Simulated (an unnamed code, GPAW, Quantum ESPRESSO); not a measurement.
# Monolayer T-NiO2: surface electronic structure, part 3 of 7

Wanted: the bands by layer, the work function or ionisation potential, and valence spectra of monolayer T-NiO2.

unnamed code, Quantum ESPRESSO 7.5 and GPAW 26.7.0; DFT, LDA+U, plane-wave PAW, default files, scalar-relativistic (the session's first sound run).

So far, gap on the k-mesh (eV): step 2 (the crystal that the slab is cut from) 1.35.

## (4) Layer-resolved bands, DOS and potential (continued)

A(k,E), top over k along the path and E. Zero: valence-band maximum.

Ten even steps from '_' (0.001 eV⁻¹) to '@' (0.400 eV⁻¹), each cell a mean:
```
____________________________________________________________
____________________________________________________________
____________________________________________________________
____________________________________________________________
____________________________________________________________
________________________..__________________________________
........................__........____......................
----::::::::::....______________......::::::::......::::::--
____________________________________....____________________
____________________________________________________________
________..::--==--::..........::--==--..____________________
____::--------++##@@@@@@@@@@@@@@%%**======::..........______
++==--::--====::..::==++****==::..::====----++++********++++
----====--..__........________..::......--====----::..::::--
::::::..__......____________________....................::::
::::::....____________________________________....::--::::::
::............________________________________....::::::::::
__....::....______________________......::::------::......__
....__....::....____________________..::--::........____....
________....::::....__________....::::..____________..______
..........__....::--------------::..____________________....
______________________________________....____________..____
```
Columns: k along the path (Å⁻¹) from 0 to 3.54; rows upwards: E (eV) from -6.79 to 6.61.

A(k,E), middle over k along the path and E. Zero: valence-band maximum.

Ten even steps from '0' (0.02 eV⁻¹) to '9' (3.45 eV⁻¹), each cell a mean:
```
000000000000000000000000000000
000000000000000000000000000000
000000000000000000000000000000
000000000000000000000000000000
000000000000000000000000000000
000000000123432111111111100000
222222334554334433333333444322
665565443100000133334433334556
000000000000000001211000000000
000000000000000000000000000000
000001111110000111100000000000
001221235554545554222100000000
542224431123333212442222344555
333442112100000122224544321123
123222320000000001234443332221
556542100011111000001146677655
986443334689998642111366778999
345653346532223468788866544433
222357862111111124798765532222
111234567665555676521110123211
665433457899999874210000001256
223332211111111112343210112332
```
Columns: k along the path (Å⁻¹) from 0 to 3.54; rows upwards: E (eV) from -6.79 to 6.61.

Peaks of A(k,E) at the labelled points: for each region the eleven nearest the zero at most, each over 6 % of that point's highest, and the highest may be left out; weight and spread sum the levels within three half widths or 0.3 eV, so near peaks share levels. Peaks of the spectral function, the first 40 of 57 rows:

```csv
point,weight on,E (eV),A (1/eV),weight near the peak,rms spread of levels (eV)
K,total,-6.03,6.49,4,0
K,total,-4.59,3.621,2,0
K,total,-3.65,4.478,6,0.222
K,total,-3.21,7.116,6,0.222
K,total,-2.11,3.808,2,0
K,total,-1.25,6.643,4,0
K,total,2.23,6.401,4,0
K,top,-6.03,0.117,0.072,0
K,top,-4.59,0.1,0.058,0
K,top,-3.19,0.185,0.112,0.07
K,top,-2.09,0.147,0.075,0
K,top,-1.23,0.409,0.252,0
K,top,2.23,0.217,0.136,0
K,middle,-6.03,3.822,2.366,0
K,middle,-4.59,1.111,0.515,0
K,middle,-3.65,3.435,4.297,0.23
K,middle,-3.21,4.65,4.297,0.23
K,middle,-2.09,0.77,0.254,0
K,middle,-1.23,3.352,2.046,0
K,middle,2.23,3.681,2.303,0
Γ,total,-6.03,4.518,6,0.197
Γ,total,-5.65,7.043,6,0.197
Γ,total,-3.55,6.497,4,0
Γ,total,-0.61,8.907,8,0.135
Γ,total,-0.47,8.958,8,0.135
Γ,total,3.01,6.414,4,0
Γ,top,-6.07,0.189,0.133,0.142
Γ,top,-0.67,0.671,0.48,0.106
Γ,top,3.01,0.098,0.06,0
Γ,middle,-5.65,5.09,4.13,0.189
Γ,middle,-3.55,5.199,3.225,0
Γ,middle,-0.65,2.873,2.142,0.117
Γ,middle,3.01,3.167,1.979,0
M,total,-4.33,5.331,6,0.25
M,total,-4.05,4.901,6,0.25
M,total,-3.37,4.121,2,0
M,total,-2.75,4.124,4,0.282
M,total,-2.19,4.061,4,0.282
M,total,-1.47,4.153,4,0.219
M,total,-1.07,3.967,4,0.219
```

The DOS has structure finer than the step of the table below, so its rows give means over 2 eV, whole bins alone (the curve runs from -20.6 to 11.6 eV). Peaks (eV: height): total -4.3: 5.30, -3.8: 4.98, -1.4: 4.40, 2.2: 5.57; O 2p -1.4: 3.02, -1.0: 2.85, -0.5: 3.30, 2.2: 3.06; Ni 3d -5.4: 1.92, -4.3: 3.24, -3.8: 3.21, 2.2: 2.31; O 2s -16.4: 3.54; Ni 4s -18.5: 0.200, -18.2: 0.214, 10.5: 0.205, 11.5: 0.270.

* holds the states left over by the projection beside any projected weight of its own. Table of DOS by E, zero at the valence-band maximum; means over each step; values in states/eV/cell:

```
E (eV)   total     O 2p   Ni 3d     O 2s    Ni 4s   Ni 4p*
   -18   0.701   0.0278  0.0128    0.531    0.127  0.00186
   -16    1.30   0.0160  0.0912     1.18  0.00944  0.00224
   -14       0        0       0        0        0        0
   -12       0        0       0        0        0        0
   -10       0        0       0        0        0        0
    -8  0.0625   0.0256  0.0329  0.00111  0.00256   3.0e-4
    -6    1.90    0.690    1.15   0.0320   0.0173   0.0109
    -4    3.16     1.12    1.94   0.0405   0.0419   0.0160
    -2    2.31     1.46   0.737   0.0586   0.0368   0.0251
     0    1.57     1.33   0.206   0.0130  0.00104   0.0132
     2    1.95     1.09   0.804   0.0412   9.3e-4   0.0116
     4  0.0506   0.0310  0.0194   2.2e-5   4.9e-6   1.4e-4
     6       0        0       0        0        0        0
     8   0.172  0.00321  3.9e-5   0.0143   0.0351    0.119
    10   0.980   0.0108  5.6e-4   0.0236   0.0866    0.858
```

Sums over each group's atoms; a table of it gives point samples, which can step over narrow peaks. Table of DOS of the group by E, zero at the valence-band maximum; values in states/eV:

```csv
E (eV),layer 2: Ni 3d,layer 1: O 2p,layer 3: O 2p,layer 2: Ni 4s,layer 1: O 2s,layer 3: O 2s
-20,0,0,0,0,0,0
-18,0.00741,0.0130,0.0130,0.142,0.223,0.223
-16,0.0225,3.5e-4,3.5e-4,3.5e-6,0.274,0.274
-14,0,0,0,0,0,0
-12,0,0,0,0,0,0
-10,0,0,0,0,0,0
-8,0,0,0,0,0,0
-6,1.10,0.310,0.310,0.00460,0.0140,0.0140
-4,1.92,0.698,0.698,0.0370,0.0281,0.0281
-2,0.522,0.598,0.598,0.0418,0.0278,0.0278
0,0.0609,0.697,0.697,2.9e-4,0.00310,0.00310
2,1.28,0.771,0.771,0.00179,0.0532,0.0532
4,0,0,0,0,0,0
6,0,0,0,0,0,0
8,0,5.5e-4,5.5e-4,0.0186,0.00443,0.00443
10,4.0e-4,0.00339,0.00339,0.0524,0.00784,0.00784
```

Simulated valence spectra by photon energy, shown to 13 eV, since a deeper line would dwarf them at some energies; the 100 % can be that line's tail at the edge; this run's widths, added to any smearing of the DOS itself: Gaussian 0.6 eV, Lorentzian 0.2 eV plus 0.05 an eV of depth. The intensity by binding energy, zero at the valence-band maximum; values in % of the maximum within 13 eV:

```
binding energy (eV)  21.2 eV  60 eV  1486.7 eV  8047.8 eV
               -1.0     3.57   3.77       1.92       2.72
               -0.5     12.2   11.9       3.81       4.67
                0.0     55.7   52.8       13.3       13.9
                0.5     97.1   94.9       30.5       31.5
                1.0     96.7   99.3       43.7       52.4
                1.5     75.5   81.5       45.4       63.9
                2.0     55.6   62.6       40.4       62.2
                2.5     47.3   57.6       45.4       65.9
                3.0     40.8   56.8       56.6       67.1
                3.5     49.2   74.5       82.3       79.6
                4.0     59.1   89.5       98.7       96.6
                4.5     54.5   83.7       94.0       92.6
                5.0     41.3   63.5       71.3       66.1
                5.5     35.9   55.2       62.0       57.8
                6.0     31.8   48.5       53.9       49.7
                6.5     26.4   39.5       43.0       43.6
                7.0     15.5   22.8       24.6       29.8
                7.5     6.17   9.09       10.0       13.8
                8.0     2.74   4.14       4.87       7.71
                8.5     1.67   2.60       3.30       6.23
                9.0     1.18   1.90       2.63       5.88
                9.5    0.894   1.52       2.31       5.99
               10.0    0.710   1.28       2.18       6.40
               10.5    0.581   1.14       2.17       7.08
               11.0    0.487   1.06       2.27       8.05
               11.5        -   1.03       2.47       9.40
               12.0        -   1.05       2.81       11.3
               12.5        -   1.12       3.32       13.9
```

Maxima picked by a test of local sharpness, so broad peaks and shoulders can be missing; peaks within 0.45 eV of a curve's cut are left out. Valence peaks, by row:

```
photon energy (eV)  binding energy (eV)  height (% of the maximum within 13 eV)  main shell  its share (%)
              21.2                4.142                                   59.77        O 2p          83.98
              21.2               0.6923                                     100        O 2p           97.4
                60                16.59                                   28.41        O 2s          88.83
                60                4.142                                   90.49       Ni 3d          49.57
                60               0.8423                                     100        O 2p          85.55
              1487                16.59                                   119.1        O 2s          95.28
              1487                4.192                                     100       Ni 3d          90.02
              1487                1.292                                   47.66       Ni 3d          69.67
              8048                16.59                                   541.4        O 2s          96.06
              8048                4.242                                     100       Ni 3d          51.39
              8048                2.392                                      66       Ni 4s           36.4
              8048                1.442                                   64.38        O 2s          47.54
```

From the valence-band maximum. Planar mean, electrostatic potential against z:

z (Å), planar mean, electrostatic potential (eV) and a bar from the least value:
```
      0.0        8.9 ##############################
      0.5        8.9 ##############################
      1.0        8.9 ##############################
      1.5        8.9 ##############################
      2.0        8.9 ##############################
      2.5        8.9 ##############################
      3.0        8.9 ##############################
      3.5        8.9 ##############################
      4.0        8.9 ##############################
      4.5        8.9 ##############################
      5.0        8.9 ##############################
      5.5        8.9 ##############################
      6.0        8.8 ##############################
      6.5        8.3 #############################
      7.0        3.8 ########################
      7.5       -5.8 ############
      8.0      -12.4 ####
      8.5      -15.4 
      9.0      -11.2 #####
      9.5       -4.2 ##############
     10.0        5.7 ##########################
     10.5        8.5 #############################
     11.0        8.9 ##############################
     11.5        8.9 ##############################
     12.0        8.9 ##############################
     12.5        8.9 ##############################
     13.0        8.9 ##############################
     13.5        8.9 ##############################
     14.0        8.9 ##############################
     14.5        8.9 ##############################
     15.0        8.9 ##############################
     15.5        8.9 ##############################
     16.0        8.9 ##############################
     16.5        8.9 ##############################
```

The intensity has structure finer than the step of the table below, so its rows give means over 1 eV, whole bins alone (the curve runs from -20.6 to 1.43 eV). Peaks (eV: height): O K -4.3: 49.1, -0.6: 99.2; O K, E along x -4.2: 63.4, -2.3: 68.4, -0.6: 75.0; O K, E along y -4.2: 63.4, -2.3: 68.4, -0.6: 75.0; O K, E along z -0.5: 149; Ni L-alpha -4.3: 99.9.

Shapes are the site's partial DOS without matrix elements, which overweights lines from ligand s bands. The intensity by emission energy less the core level's binding energy, zero at the valence-band maximum; means over each step; values in % of the unpolarised maximum:

```csv
emission energy less the core level's binding energy (eV),O K,"O K, E along x","O K, E along y","O K, E along z",Ni L-alpha
-20,0.163,0.0974,0.0974,0.293,0.408
-19,0.415,0.173,0.173,0.900,0.691
-18,0.903,0.391,0.391,1.93,1.45
-17,1.17,0.555,0.555,2.39,3.64
-16,0.564,0.302,0.302,1.09,3.45
-15,0.247,0.189,0.189,0.363,1.31
-14,0.209,0.194,0.194,0.239,0.860
-13,0.226,0.229,0.229,0.220,0.838
-12,0.274,0.291,0.291,0.241,0.976
-11,0.359,0.391,0.391,0.296,1.27
-10,0.516,0.571,0.571,0.405,1.82
-9,0.852,0.956,0.956,0.645,3.02
-8,2.04,2.33,2.33,1.46,6.81
-7,12.3,14.2,14.2,8.39,26.4
-6,24.8,26.3,26.3,21.8,54.8
-5,32.5,37.6,37.6,22.3,75.8
-4,45.7,59.4,59.4,18.3,95.3
-3,33.1,43.0,43.0,13.2,58.8
-2,49.1,57.2,57.2,32.8,37.3
-1,87.7,62.7,62.7,138,33.0
0,50.9,29.6,29.6,93.6,11.5
```

Sums over each group's atoms; left-over states aren't shared out by site. Site centres, by row:

| group | element | shell | occupied states | centre of occupied part (eV) | centre up to the window's top (eV) |
| --- | --- | --- | --- | --- | --- |
| layer 1 | O | 2s | 1.853 | -15.8 | -14.76 |
| layer 1 | O | 2p | 4.672 | -2.74 | -1.698 |
| layer 2 | Ni | 4s | 0.4715 | -11.99 | -2.596 |
| layer 2 | Ni | 3d | 8.33 | -4.367 | -3.25 |
| layer 3 | O | 2s | 1.853 | -15.8 | -14.76 |
| layer 3 | O | 2p | 4.672 | -2.74 | -1.698 |

Window up to 11.6 eV. Shell moments, by row:

```csv
element,shell,occupied states an atom,centre of occupied part (eV),rms width of occupied part (eV),centre up to the window's top (eV),rms width up to the window's top (eV)
O,2s,1.853,-15.8,3.766,-14.76,6.03
O,2p,4.672,-2.74,2.449,-1.698,3.083
Ni,4s,0.4715,-11.99,7.046,-2.596,12.21
Ni,4p*,0.1394,-3.65,3.839,9.837,3.19
Ni,3d,8.33,-4.367,2.539,-3.25,3.422
```

Recipe: projected DOS times atomic cross section and asymmetry factor (linear light, 30° from the polarisation), occupied states only, Fermi edge at 77 K, a Lorentzian width of 0.2 eV growing by 0.05 eV per eV of binding energy, and a resolution of 0.6 eV. Each atom is damped by exp[−depth/(λ cos θ)], θ = 75° from the normal, λ from the universal curve. Curves are cut 10 eV under the photon energy, above any shell that the free atom's threshold puts out of reach, or at the lower edge of the window: 11.2 eV at 21.2 eV, 20.6 eV at 60 eV, 20.6 eV at 1486.7 eV and 20.6 eV at 8047.8 eV. A star in tables and legends marks shells that hold the states left over by the projection (0.5 % of the filled ones), a stand-in for orbitals that the files don't project on. Matrix elements of the solid and inelastic losses aren't modelled, nor non-dipole terms, which matter above 3 keV.

Share of each shell in the spectrum's area (%), by photon energy:

```csv
shell,21.2 eV,60 eV,1486.7 eV,8047.8 eV
O 2s,0.0,12.0,43.7,75.6
O 2p,90.8,57.0,4.4,1.2
Ni 4s,0.0,0.1,2.1,12.3
Ni 3d,9.1,30.8,49.7,10.7
```

Regions along c: top from 9.9 to 13.4 Å, middle from 7.9 to 9.1 Å.

States with weight above 0.08 nearest the zero at K of the zone, within the window kept, -7.1 to 3.0 eV (levels that the program groups as degenerate share a row):

```
E (eV)  weight, total  weight, top  weight, middle  spin
 -3.67           1.00         0.00            0.84  down
 -3.67           1.00         0.00            0.84    up
 -3.20           2.00         0.06            1.30  down
 -3.20           2.00         0.06            1.30    up
 -2.10           1.00         0.04            0.13  down
 -2.10           1.00         0.04            0.13    up
 -1.24           2.00         0.13            1.02  down
 -1.24           2.00         0.13            1.02    up
  2.24           2.00         0.07            1.15  down
  2.24           2.00         0.07            1.15    up
```

States with weight above 0.08 nearest the zero at Γ of the zone, within the window kept, -7.1 to 3.0 eV (levels that the program groups as degenerate share a row):

```csv
E (eV),"weight, total","weight, top","weight, middle",spin
-3.54,2.00,0.01,1.61,down
-3.54,2.00,0.01,1.61,up
-0.70,1.00,0.12,0.31,down
-0.70,1.00,0.12,0.31,up
-0.66,1.00,0.07,0.49,down
-0.66,1.00,0.07,0.49,up
-0.41,2.00,0.04,0.28,down
-0.41,2.00,0.04,0.28,up
3.01,2.00,0.03,0.99,down
3.01,2.00,0.03,0.99,up
```

States with weight above 0.08 nearest the zero at M of the zone, within the window kept, -7.1 to 3.0 eV (levels that the program groups as degenerate share a row):

```csv
E (eV),"weight, total","weight, top","weight, middle",spin
-2.75,1.00,0.01,0.76,down
-2.75,1.00,0.01,0.76,up
-2.19,1.00,0.02,0.22,down
-2.19,1.00,0.02,0.22,up
-1.49,1.00,0.05,0.59,down
-1.49,1.00,0.05,0.59,up
-1.05,1.00,0.10,0.24,down
-1.05,1.00,0.10,0.24,up
2.26,1.00,0.04,0.63,down
2.26,1.00,0.04,0.63,up
```

The largest force component on a free atom is 0.014 eV/Å, so the atoms are at rest for these settings too. The starting moments died away, so the state found is non-magnetic.

Cost of the run (unnamed code, SCF, states at listed k-points, fields at the nuclei and DOS, LDA+U, spin-polarised, NiO2, 3 atoms, k-mesh 12×12×1, cutoff 420 eV): 8.3 s of wall time on 4 threads of Intel Xeon Platinum 8259CL at 2.50GHz (Skylake/Cascade Lake), shared host.

[end of part 3 of 7]

[Logs are printed without paths, hosts, clocks, repeated set-up lines and the standing remarks that a program may print on its own settings, such as how far it seeks lower states.]

[Hosts, paths, dates, database ids (printed as entryN), source tags and the programs' standing remarks are cut or masked in the printed files.]

[Maps of the electrostatic potential energy from the unnamed code leave out the sawtooth potential of an applied field or a dipole correction, so their vacuum need not be flat; work functions include it.]
